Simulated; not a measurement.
# Calculated records

## Lattice dynamics of LiBe (Pm-3m)

Symmetry: Pm-3m, No. 221, cubic system. Conventional cell: a = 2.802 Å, b = 2.802 Å, c = 2.802 Å, α = 90.00°, β = 90.00°, γ = 90.00°. Nearest to Li lie 8 Be at 2.43 Å. Nearest to Be lie 8 Li at 2.43 Å. Farther neighbours are not listed.

| Item | Value |
| --- | --- |
| method | DFT PBEsol, scalar-relativistic, plane waves, PAW |
| program | unnamed code |
| settings of one run | cutoff 420 eV, 16×16×16 k-mesh, 4×4×4 q-mesh, Methfessel-Paxton occupations, smearing width 0.15 eV |
| cost | 5 runs, 85 s in all on 4 threads of Arm Neoverse V2, shared host (the runs of this entry) |
| notes | The program’s warnings: eigensolver not converged and vibrations at or below zero. With no gap, or one that is small against the smearing, the frequencies hang on the k mesh and the smearing, most of all near Kohn anomalies. The phonon runs are without spin polarisation, although the cell has an odd electron count. A phonon run warned that its eigensolver left some bands unconverged in a pass. These are harmonic frequencies at zero temperature: anharmonic shifts, linewidths and thermal expansion are left out. |
| space group after relaxation (within 0.01 Å) | Pm-3m |
| volume per atom | 11.0 Å³ |
| electronic character | no gap on this mesh |
| highest optical mode at the zone centre (no LO-TO term) | 560 cm⁻¹ |
| lowest optical zone-centre mode | 560 cm⁻¹ |
| lowest mode on the q mesh (acoustic modes at Γ apart) | -91.3 cm⁻¹ |
| highest frequency on the path or at a solved wavevector | 560 cm⁻¹ |
| imaginary modes on the 4×4×4 q mesh | yes |

Modes are clearly imaginary (beyond 10i cm⁻¹) at 3 of the 10 irreducible wavevectors, most at q = (0, -0.5, -0.5) (91.3i cm⁻¹), so this structure is not a minimum of the energy. The optical modes at Γ form one degenerate level at 560 cm⁻¹.

[Hosts, paths, dates, database ids (printed as entryN), source tags and the programs' standing remarks are cut or masked in the printed files.]
